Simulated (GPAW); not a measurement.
# Near-edge structure at the O K edge of BaO (P6_3/mmc)

Aim: the near-edge shape at the O K edge of BaO (P6_3/mmc), and what the core hole does to it.

Calculated with GPAW 26.7.0; X-ray absorption from dipole matrix elements to empty bands, plane-wave PAW LDA.

### Step 1. Set-up

The structure is hexagonal, space group P6_3/mmc (No. 194). The conventional cell has a = 3.819 Å, b = 3.819 Å, c = 6.654 Å, α = 90.00°, β = 90.00°, γ = 120.00°. Ba has 6 O at 2.76 Å nearest. Nearest to O lie 6 Ba at 2.76 Å. Farther neighbours and most contacts between anions are not listed.

As a file:

```cif
data_structure
_symmetry_space_group_name_H-M 'P 1'
_symmetry_Int_Tables_number 1
_cell_length_a 3.8186
_cell_length_b 3.8186
_cell_length_c 6.6542
_cell_angle_alpha 90.000
_cell_angle_beta 90.000
_cell_angle_gamma 120.000
_cell_volume 84.03
loop_
_atom_site_label
_atom_site_type_symbol
_atom_site_fract_x
_atom_site_fract_y
_atom_site_fract_z
_atom_site_occupancy
Ba1 Ba 0.66667 0.33333 0.75000 1
Ba2 Ba 0.33333 0.66667 0.25000 1
O3 O 0.00000 0.00000 0.00000 1
O4 O 0.00000 0.00000 0.50000 1
```

### Step 2. Ground state of the crystal

The ground state comes first: it tells whether the system has a gap, which decides how the excited electron is treated.

scf.py

```python
import numpy as np
from ase import Atoms
from ase.parallel import parprint, paropen
from gpaw import GPAW, PW, FermiDirac, Mixer, MixerDif, setup_paths
from gpaw.test import gen
setup_paths.insert(0, '.')
gen('O', name='nch1s', xcname='LDA', corehole=(1, 0, 0), write_xml=True)
from gpaw.mpi import world
world.barrier()

atoms = Atoms('Ba2O2',
    cell=[[3.81863346, 0, 0],
     [-1.90931673, 3.30703359, 0],
     [0, 0, 6.65419919]],
    scaled_positions=[[0.66666667, 0.33333333, 0.75],
     [0.33333333, 0.66666667, 0.25],
     [0, 0, 0],
     [0, 0, 0.5]],
    pbc=True)
atoms.calc = calc = GPAW(legacy_gpaw=True, mode=PW(500), xc='LDA', setups={2: 'nch1s'},
    kpts={'size': (8, 8, 4), 'gamma': True}, occupations=FermiDirac(0.05),
    charge=0, mixer=Mixer(0.1, 5, 50), maxiter=150,
    convergence={'density': 0.0001}, txt='scf.txt')
energy = atoms.get_potential_energy() + calc.get_reference_energy()
ef = calc.get_fermi_level()
out = dict(energy=energy, fermi=ef, forces=atoms.get_forces().tolist())
parprint(f'all-electron energy {energy:.4f} eV, Fermi level {ef:.4f} eV')
ev = np.array([[calc.get_eigenvalues(k, s) for k in range(len(calc.get_ibz_k_points()))] for s in range(calc.get_number_of_spins())])
out['homo'], out['lumo'], out['counts'] = ev[ev < ef].max(), ev[ev > ef].min(), sorted(set((ev < ef).sum((0, 2)).tolist()))
out['filled'] = (ev[:, 0] < ef).sum(1).tolist()
import json
with paropen('out.json', 'w') as f:
    json.dump(out, f)
```

The run is started by

```
OMP_NUM_THREADS=1 mpirun -n 4 gpaw python scf.py
```

Numbers of over 12 decimals in the logs are rounded to 6 here.

The log of the run:

```text
Input parameters:
  convergence: {density: 0.0001}
  kpts: {gamma: True,
         size: (8, 8, 4)}
  maxiter: 150
  mixer: {backend: pulay,
          beta: 0.1,
          method: separate,
          nmaxold: 5,
          weight: 50}
  mode: {ecut: 500.0,
         name: pw}
  occupations: {fixmagmom: False,
                name: fermi-dirac,
                width: 0.05}
  setups: {2: nch1s}

Initialize ...

[... PAW data sets ...]

Reference energy: -446271.363242  # eV

Spin-paired calculation

[... convergence settings ...]
Symmetries present (total): 4
  [... symmetry matrices ...]

256 k-points: 8 x 8 x 4 Monkhorst-Pack grid + [1/16,1/16,1/8]
78 k-points in the irreducible part of the Brillouin zone
       k-points in crystal coordinates                weights
   0:     0.00000000    0.00000000    0.00000000          1/256
   1:     0.00000000    0.00000000    0.25000000          2/256
   2:     0.00000000    0.00000000    0.50000000          1/256
   3:     0.00000000    0.12500000   -0.25000000          2/256
   4:     0.00000000    0.12500000    0.00000000          2/256
   5:     0.00000000    0.12500000    0.25000000          2/256
   6:     0.00000000    0.12500000    0.50000000          2/256
   7:     0.00000000    0.25000000   -0.25000000          2/256
   8:     0.00000000    0.25000000    0.00000000          2/256
   9:     0.00000000    0.25000000    0.25000000          2/256
          ...
  77:     0.50000000    0.50000000    0.50000000          2/256

Wave functions: Plane wave expansion
  Cutoff energy: 500.000 eV
  Number of coefficients (min, max): 2071, 2151
  Pulay-stress correction: 0.000000 eV/Ang^3 (de/decut=0.000000)
  Using FFTW library
  Wavefunction extrapolation:
    Improved wavefunction reuse through dual PAW basis

Occupation numbers: Fermi-Dirac:
  width: 0.0500  # eV

Eigensolver
   Davidson(niter=2)

Densities:
  Coarse grid: 20*20*35 grid
  Fine grid: 40*40*70 grid
  Total Charge: 0.000000

Density mixing:
  Method: separate
  Backend: pulay
  Linear mixing parameter: 0.1
  old densities: 5
  Width of damping distribution: 1.1
  Damping of long wavelength oscillations: 50

[... Hamiltonian set-up ...]
Number of atoms: 4
Number of atomic orbitals: 18
Number of bands in calculation: 18
Number of valence electrons: 32
Bands to converge: occupied

... initialized

Initializing position-dependent things.

Density initialized from atomic densities
Creating initial wave functions:
  18 bands from LCAO basis set

             Ba

       O
         Ba

       O

Atomic positions and initial magnetic moments

Positions:
   0 Ba     1.909317    1.102345    4.990649    ( 0.0000,  0.0000,  0.0000)
   1 Ba    -0.000000    2.204689    1.663550    ( 0.0000,  0.0000,  0.0000)
   2 O      0.000000    0.000000    0.000000    ( 0.0000,  0.0000,  0.0000)
   3 O      0.000000    0.000000    3.327100    ( 0.0000,  0.0000,  0.0000)

Unit cell:
           periodic     x           y           z      points  spacing
  1. axis:    yes    3.818633    0.000000    0.000000    20     0.1654
  2. axis:    yes   -1.909317    3.307034    0.000000    20     0.1654
  3. axis:    yes    0.000000    0.000000    6.654199    35     0.1901

  Lengths:   3.818633   3.818633   6.654199
  Angles:   90.000000  90.000000 120.000000

Effective grid spacing dv^(1/3) = 0.1817

iter:   1   -29.226615
iter:   2   -27.229007   -0.65  -0.88
iter:   3   -25.936320   -0.63  -1.01
iter:   4   -25.821330   -1.82  -1.27
iter:   5   -25.765298   -1.92  -1.57
iter:   6   -25.959704   -1.39  -2.05
iter:   7   -25.818054   -2.53  -1.60
iter:   8   -25.767143   -2.26  -1.82
iter:   9   -25.772266   -4.02  -2.36
iter:  10   -25.765767c  -3.00  -2.28
iter:  11   -25.765758c  -4.50  -3.12
iter:  12   -25.765700c  -5.46  -3.24
iter:  13   -25.766770c  -3.85  -3.40
iter:  14   -25.765926c  -3.76  -2.72
iter:  15   -25.765729c  -5.31  -3.09
iter:  16   -25.765700c  -5.58  -3.33
iter:  17   -25.765682c  -5.51  -3.53
iter:  18   -25.765684c  -6.57  -4.54c
iter:  19   -25.765682c  -6.76  -4.07c
iter:  20   -25.765682c  -7.33  -4.61c
iter:  21   -25.765683c  -7.21  -4.84c
iter:  22   -25.765682c  -6.92  -4.25c
iter:  23   -25.765682c  -7.35  -4.86c
iter:  24   -25.765682c  -7.48c -4.61c

Converged after 24 iterations.

Dipole moment: (-0.000000, -0.000000, 0.000000) |e|*Ang

Energy contributions relative to reference atoms: (reference = -446271.363242)

Kinetic:        +13.643767
Potential:       -9.070926
External:        +0.000000
XC:             -30.311688
Entropy (-ST):   -0.000000
Local:           -0.026835
SIC:             +0.000000
--------------------------
Free energy:    -25.765682
Extrapolated:   -25.765682

Showing only first 2 kpts
 Kpt  Band  Eigenvalues  Occupancy
  0    14      6.05695    2.00000
  0    15      6.93834    2.00000
  0    16      9.83787    0.00000
  0    17     10.72685    0.00000

  1    14      6.02152    2.00000
  1    15      6.45230    2.00000
  1    16     10.33349    0.00000
  1    17     10.79232    0.00000

Fermi level: 8.23164

Gap: 2.272 eV
Transition (v -> c):
  (s=0, k=0, n=15, [0.00, 0.00, 0.00]) -> (s=0, k=75, n=16, [0.50, 0.50, 0.00])
Direct/indirect transitions are different
Direct gap: 2.363 eV
Transition at: (s=0, k=75, n=15, [0.50, 0.50, 0.00])

Forces in eV/Ang:
  0 Ba    0.00000    0.00001    0.00003
  1 Ba    0.00000   -0.00001   -0.00003
  2 O     0.00000    0.00000    0.00000
  3 O     0.00000    0.00000    0.00000
Scalar-relativistic atomic LDA calculation for O (Oxygen, Z=8)
Core hole in 1s state (1s occupation: 2.0)
300 radial gridpoints.
|------------------------------------------------|
|------------------------------------------------|
[... the atom generator's iteration count ...]

Energy contributions:
-------------------------
Kinetic:      +74.266897
XC:            -7.772280
Potential:   -141.018865
-------------------------
Total:        -74.524248

state      eigenvalue         ekin         rmax
-----------------------------------------------
1s^2.0 :   -18.772897    28.821965        0.130
2s^2.0 :    -0.872866     3.204810        0.874
2p^4.0 :    -0.337925     2.553337        0.813
-----------------------------------------------
(units: Bohr and Hartree)

Generating PAW setup
Kinetic energy of the core from tauc = 57.689706
Cutoffs:
rc(s)=1.300
rc(p)=1.130
rc(d)=1.170
rc(vbar)=1.300
rc(comp)=1.260
rc(nct)=1.300

Kinetic energy of the core states: 57.643930
Charge: 0.0
Core electrons: 2.0
Valence electrons: 6.0
Pseudo-core charge: 0.000776
Shape function alpha=6.299
Pseudo-electron charge 5.666261
state    eigenvalue         norm
--------------------------------
2s(2) :    -0.872866     1.079797
*s    :     0.127134
2p(4) :    -0.337925     0.876472
*p    :     0.662075
*d    :     0.000000
--------------------------------

Diagonalizing with gridspacing h=0.050

state   all-electron     PAW
-------------------------------
2s:      -0.872866    -0.873954
2p:      -0.337925    -0.341740
*d:                    0.050276
*f:                    0.077289
-------------------------------
all-electron energy -446297.1289 eV, Fermi level 8.2316 eV
```

It took 17 s on 4 MPI ranks of Arm Neoverse V2, shared host; peak memory 0.2 GiB; 68 s of CPU time.

The mesh shows a gap of 2.27 eV, so the hole is first treated in a charged cell, without the excited electron.

### Step 3. Spectrum without a core hole, O atom 3

Without a hole the spectrum is the empty density of states of the right symmetry on the absorber, weighted by matrix elements. It needs only the small cell and serves as the baseline. The data set with a hole of occupation 0 only carries the core orbital.

The absorber has 6 Ba at 2.76 Å (octahedral, site symmetry -3m).

xas.py

```python
import numpy as np
from ase import Atoms
from ase.parallel import parprint, paropen
from gpaw import GPAW, PW, FermiDirac, Mixer, MixerDif, setup_paths
from gpaw.test import gen
setup_paths.insert(0, '.')
gen('O', name='nch1s', xcname='LDA', corehole=(1, 0, 0), write_xml=True)
from gpaw.mpi import world
world.barrier()

atoms = Atoms('Ba2O2',
    cell=[[3.81863346, 0, 0],
     [-1.90931673, 3.30703359, 0],
     [0, 0, 6.65419919]],
    scaled_positions=[[0.66666667, 0.33333333, 0.75],
     [0.33333333, 0.66666667, 0.25],
     [0, 0, 0],
     [0, 0, 0.5]],
    pbc=True)
atoms.calc = calc = GPAW(legacy_gpaw=True, mode=PW(500), xc='LDA', setups={2: 'nch1s'},
    kpts={'size': (8, 8, 4), 'gamma': True}, occupations=FermiDirac(0.02),
    charge=0, mixer=Mixer(0.1, 5, 50), maxiter=150,
    convergence={'density': 0.0001}, txt='scf.txt')
energy = atoms.get_potential_energy() + calc.get_reference_energy()
ef = calc.get_fermi_level()
out = dict(energy=energy, fermi=ef, forces=atoms.get_forces().tolist())
parprint(f'all-electron energy {energy:.4f} eV, Fermi level {ef:.4f} eV')
ev = np.array([[calc.get_eigenvalues(k, s) for k in range(len(calc.get_ibz_k_points()))] for s in range(calc.get_number_of_spins())])
out['homo'], out['lumo'], out['counts'] = ev[ev < ef].max(), ev[ev > ef].min(), sorted(set((ev < ef).sum((0, 2)).tolist()))
out['filled'] = (ev[:, 0] < ef).sum(1).tolist()

from ase.units import Ha
from gpaw.xas import dipole_matrix_elements
nb = int(calc.get_number_of_electrons() / 2) + 53
top, nb = nb, nb + 8 + nb // 12
nscf = calc.fixed_density(kpts={'size': (6, 6, 3), 'gamma': True}, nbands=nb,
    convergence={'bands': top, 'eigenstates': 1e-5}, maxiter=60, txt='nscf.txt')
cell = atoms.cell.array
ops = [cell.T @ U.T @ np.linalg.inv(cell.T) for U in nscf.wfs.kd.symmetry.op_scc]
filled = [16]  # bands filled in the ground state, by spin
E = np.arange(-25, 34, 0.1)
fwhm = np.interp(E, [4, 25], [0.9, 3.5])
Y, X, zero, highest = 0, 0, 1e9, 1e9
for spin in range(nscf.get_number_of_spins()):
    wfs = nscf.wfs
    A = dipole_matrix_elements(wfs.setups[2])
    eps = np.zeros((wfs.kd.nibzkpts, nb))
    d = np.zeros((3, A.shape[1], wfs.kd.nibzkpts, nb), complex)
    for kpt in wfs.kpt_u:
        if kpt.s == spin and 2 in kpt.P_ani:
            eps[kpt.k] = kpt.eps_n * Ha
            d[:, :, kpt.k] = (kpt.weight * wfs.nspins / 2) ** 0.5 * np.inner(A, kpt.P_ani[2])
    world.sum(eps)
    world.sum(d)
    T = np.einsum('amkn,bmkn->abkn', d, d.conj()).real
    T = sum(np.einsum('ai,ijkn,bj->abkn', R, T, R) for R in ops) / len(ops)
    empty = np.ones_like(eps, bool) & (np.arange(nb) >= filled[spin])
    zero, highest = min(zero, eps[empty].min()), min(highest, eps[:, top - 1].min())
    lines = [(eps, T, empty)] if spin == 0 else lines + [(eps, T, empty)]
for eps, T, empty in lines:
    f = np.einsum('aakn->akn', T).reshape(3, -1)
    x = eps.ravel() - zero
    w = np.interp(x, E, fwhm) / 2.35482
    g = np.exp(-0.5 * ((E[:, None] - x) / w) ** 2) / (w * (2 * np.pi) ** 0.5)
    Y = Y + (f * empty.ravel()) @ g.T
    X = X + (f * ~empty.ravel()) @ g.T
out.update(E=E.round(2).tolist(), xas=Y.tolist(), xes=X.tolist(), zero=zero, valid=highest - zero, nk=len(eps), nb=nb)
for i in range(0, len(E), 10):
    parprint(f'{E[i]:7.2f}', *(f'{v:10.3e}' for v in Y[:, i]))
import json
with paropen('out.json', 'w') as f:
    json.dump(out, f)
```

The run is started by

```
OMP_NUM_THREADS=1 mpirun -n 4 gpaw python xas.py
```

The log of the run:

```text
Input parameters:
  convergence: {density: 0.0001}
  kpts: {gamma: True,
         size: (8, 8, 4)}
  maxiter: 150
  mixer: {backend: pulay,
          beta: 0.1,
          method: separate,
          nmaxold: 5,
          weight: 50}
  mode: {ecut: 500.0,
         name: pw}
  occupations: {fixmagmom: False,
                name: fermi-dirac,
                width: 0.02}
  setups: {2: nch1s}

Initialize ...

[...]
*p    :     0.662075
*d    :     0.000000
--------------------------------

Diagonalizing with gridspacing h=0.050

state   all-electron     PAW
-------------------------------
2s:      -0.872866    -0.873954
2p:      -0.337925    -0.341740
*d:                    0.050276
*f:                    0.077289
-------------------------------
all-electron energy -446297.1289 eV, Fermi level 8.0030 eV
[...]
32.00  5.698e-05  5.698e-05  5.672e-05
  33.00  5.841e-05  5.841e-05  5.279e-05
[key lines of the parts left out:]
Converged after 24 iterations.
Dipole moment: (-0.000000, -0.000000, 0.000000) |e|*Ang
Free energy:    -25.765682
Fermi level: 8.00296
```

Wall time 35 s (4 MPI ranks); peak memory 0.27 GiB; 2.3 min of CPU time.

The O K spectrum, O atom 3, no core hole (energy from the lowest empty level; intensity scaled to a mean of 1 over the first 20 eV; polarised curves are means over the symmetry-equivalent atoms):

| E (eV) | isotropic | ε ⊥ c | ε ∥ c |
| --- | --- | --- | --- |
| -2.0 | 0.00 | 0.00 | 0.00 |
| -1.4 | 0.00 | 0.00 | 0.00 |
| -0.8 | 0.00 | 0.00 | 0.00 |
| -0.2 | 0.01 | 0.00 | 0.02 |
| 0.4 | 0.15 | 0.04 | 0.37 |
| 1.0 | 0.42 | 0.15 | 0.95 |
| 1.6 | 0.82 | 0.60 | 1.27 |
| 2.2 | 1.39 | 1.47 | 1.23 |
| 2.8 | 1.61 | 2.08 | 0.68 |
| 3.4 | 1.58 | 2.02 | 0.71 |
| 4.0 | 1.61 | 1.67 | 1.50 |
| 4.6 | 1.84 | 1.88 | 1.78 |
| 5.2 | 2.10 | 2.25 | 1.81 |
| 5.8 | 1.83 | 1.77 | 1.96 |
| 6.4 | 1.46 | 1.32 | 1.76 |
| 7.0 | 1.20 | 1.09 | 1.43 |
| 7.6 | 0.82 | 0.69 | 1.06 |
| 8.2 | 0.58 | 0.45 | 0.85 |
| 8.8 | 0.69 | 0.51 | 1.04 |
| 9.4 | 0.83 | 0.66 | 1.16 |
| 10.0 | 0.88 | 0.84 | 0.98 |
| 10.6 | 0.92 | 0.99 | 0.80 |
| 11.2 | 0.89 | 0.95 | 0.75 |
| 11.8 | 0.78 | 0.81 | 0.72 |
| 12.4 | 0.71 | 0.72 | 0.69 |
| 13.0 | 0.77 | 0.79 | 0.73 |
| 13.6 | 0.92 | 0.94 | 0.88 |
| 14.2 | 1.04 | 1.05 | 1.01 |
| 14.8 | 1.04 | 1.05 | 1.02 |
| 15.4 | 0.96 | 0.97 | 0.94 |
| 16.0 | 0.88 | 0.89 | 0.86 |
| 16.6 | 0.84 | 0.86 | 0.78 |
| 17.2 | 0.80 | 0.85 | 0.70 |
| 17.8 | 0.74 | 0.81 | 0.60 |
| 18.4 | 0.68 | 0.75 | 0.53 |
| 19.0 | 0.65 | 0.72 | 0.50 |
| 19.6 | 0.67 | 0.73 | 0.55 |
| 20.2 | 0.74 | 0.78 | 0.66 |
| 20.8 | 0.82 | 0.84 | 0.79 |
| 21.4 | 0.88 | 0.86 | 0.91 |
| 22.0 | 0.90 | 0.86 | 0.99 |
| 22.6 | 0.88 | 0.83 | 0.99 |
| 23.2 | 0.84 | 0.80 | 0.94 |
| 23.8 | 0.80 | 0.77 | 0.84 |
| 24.4 | 0.75 | 0.75 | 0.74 |
| 25.0 | 0.70 | 0.71 | 0.67 |
| 25.6 | 0.65 | 0.66 | 0.63 |
| 26.2 | 0.62 | 0.61 | 0.62 |
| 26.8 | 0.60 | 0.57 | 0.65 |
| 27.4 | 0.60 | 0.55 | 0.71 |
| 28.0 | 0.63 | 0.56 | 0.77 |
| 28.6 | 0.66 | 0.58 | 0.82 |
| 29.2 | 0.69 | 0.61 | 0.84 |
| 29.8 | 0.70 | 0.63 | 0.83 |
| 30.4 | 0.69 | 0.65 | 0.79 |
| 31.0 | 0.67 | 0.64 | 0.72 |

Main maxima below 24 eV (height): 2.8 eV (1.61), 5.2 eV (2.10), 10.7 eV (0.93), 14.5 eV (1.06) and 22.0 eV (0.90). A K edge sees empty p states on the absorber.

The same matrix elements for filled bands give the O K emission of O atom 3 (ground-state approximation; energy from the lowest empty level, largest value 1):

| E (eV) | emission |
| --- | --- |
| -24.00 | 0.00 |
| -23.25 | 0.00 |
| -22.50 | 0.00 |
| -21.75 | 0.00 |
| -21.00 | 0.00 |
| -20.25 | 0.00 |
| -19.50 | 0.00 |
| -18.75 | 0.00 |
| -18.00 | 0.00 |
| -17.25 | 0.00 |
| -16.50 | 0.00 |
| -15.75 | 0.00 |
| -15.00 | 0.00 |
| -14.25 | 0.00 |
| -13.50 | 0.01 |
| -12.75 | 0.01 |
| -12.00 | 0.00 |
| -11.25 | 0.00 |
| -10.50 | 0.00 |
| -9.75 | 0.00 |
| -9.00 | 0.00 |
| -8.25 | 0.00 |
| -7.50 | 0.00 |
| -6.75 | 0.00 |
| -6.00 | 0.00 |
| -5.25 | 0.00 |
| -4.50 | 0.11 |
| -3.75 | 0.65 |
| -3.00 | 0.95 |
| -2.25 | 0.27 |
| -1.50 | 0.01 |
| -0.75 | 0.00 |
| 0.00 | 0.00 |
| 0.75 | 0.00 |
| 1.50 | 0.00 |
| 2.25 | 0.00 |
| 3.00 | 0.00 |

Emission maxima: -3.2 eV (1.00).

### Step 4. Reference energy of the supercell

The photon energy needs a difference of total energies, so the cell and mesh of the coming hole run are first run without a hole.

scf.py, as its differences from that of step 2:

```diff
@@ -10,13 +10,21 @@
 
-atoms = Atoms('Ba2O2',
-    cell=[[3.81863346, 0, 0],
-     [-1.90931673, 3.30703359, 0],
+atoms = Atoms('Ba6O6',
+    cell=[[0, 6.61406717, 0],
+     [-5.72795019, 3.30703359, 0],
      [0, 0, 6.65419919]],
-    scaled_positions=[[0.66666667, 0.33333333, 0.75],
-     [0.33333333, 0.66666667, 0.25],
+    scaled_positions=[[0.33333333, 0.66666667, 0.75],
+     [0.66666667, 0, 0.75],
+     [0, 0.33333333, 0.75],
+     [0.33333333, 0, 0.25],
+     [0.66666667, 0.33333333, 0.25],
+     [0, 0.66666667, 0.25],
      [0, 0, 0],
-     [0, 0, 0.5]],
+     [0.33333333, 0.33333333, 0],
+     [0.66666667, 0.66666667, 0],
+     [0, 0, 0.5],
+     [0.33333333, 0.33333333, 0.5],
+     [0.66666667, 0.66666667, 0.5]],
     pbc=True)
-atoms.calc = calc = GPAW(legacy_gpaw=True, mode=PW(500), xc='LDA', setups={2: 'nch1s'},
-    kpts={'size': (8, 8, 4), 'gamma': True}, occupations=FermiDirac(0.05),
+atoms.calc = calc = GPAW(legacy_gpaw=True, mode=PW(500), xc='LDA', setups={6: 'nch1s'},
+    kpts={'size': (3, 3, 3), 'gamma': True}, occupations=FermiDirac(0.02),
     charge=0, mixer=Mixer(0.1, 5, 50), maxiter=150,
```

The run is started by

```
OMP_NUM_THREADS=1 mpirun -n 4 gpaw python scf.py
```

The log of the run:

```text
Input parameters:
  convergence: {density: 0.0001}
  kpts: {gamma: True,
         size: (3, 3, 3)}
  maxiter: 150
  mixer: {backend: pulay,
          beta: 0.1,
          method: separate,
          nmaxold: 5,
          weight: 50}
  mode: {ecut: 500.0,
         name: pw}
  occupations: {fixmagmom: False,
                name: fermi-dirac,
                width: 0.02}
  setups: {6: nch1s}

Initialize ...

[...]
2s(2) :    -0.872866     1.079797
*s    :     0.127134
2p(4) :    -0.337925     0.876472
*p    :     0.662075
*d    :     0.000000
--------------------------------

Diagonalizing with gridspacing h=0.050

state   all-electron     PAW
-------------------------------
2s:      -0.872866    -0.873954
2p:      -0.337925    -0.341740
*d:                    0.050276
*f:                    0.077289
-------------------------------
all-electron energy -1338891.3920 eV, Fermi level 8.0348 eV
[key lines of the parts left out:]
Converged after 25 iterations.
Dipole moment: (0.000000, 0.000000, 0.000000) |e|*Ang
Free energy:    -77.302287
Fermi level: 8.03482
```

Wall time 53 s (4 MPI ranks); peak memory 0.29 GiB; 3.5 min of CPU time.

Reference energy: -1338891.392 eV with the cores included.

(Part 1 of 3 ends here.)

[Banner, clock and machine lines of the logs are left out without a mark of their own.]

[Logs are printed without paths, hosts, clocks, repeated set-up lines and the standing remarks that a program may print on its own settings, such as how far it seeks lower states.]

[Hosts, paths, dates, database ids (printed as entryN), source tags and the programs' standing remarks are cut or masked in the printed files.]

[Lists of maxima count a maximum above −3 eV only where it reaches 4 % of the highest in the window and stands out from its surroundings by 2 % of it (1.5 % where it reaches 55 %); shoulders and weaker maxima are passed over, and of the rest the first, up to two pre-edge ones and the few strongest are named.]
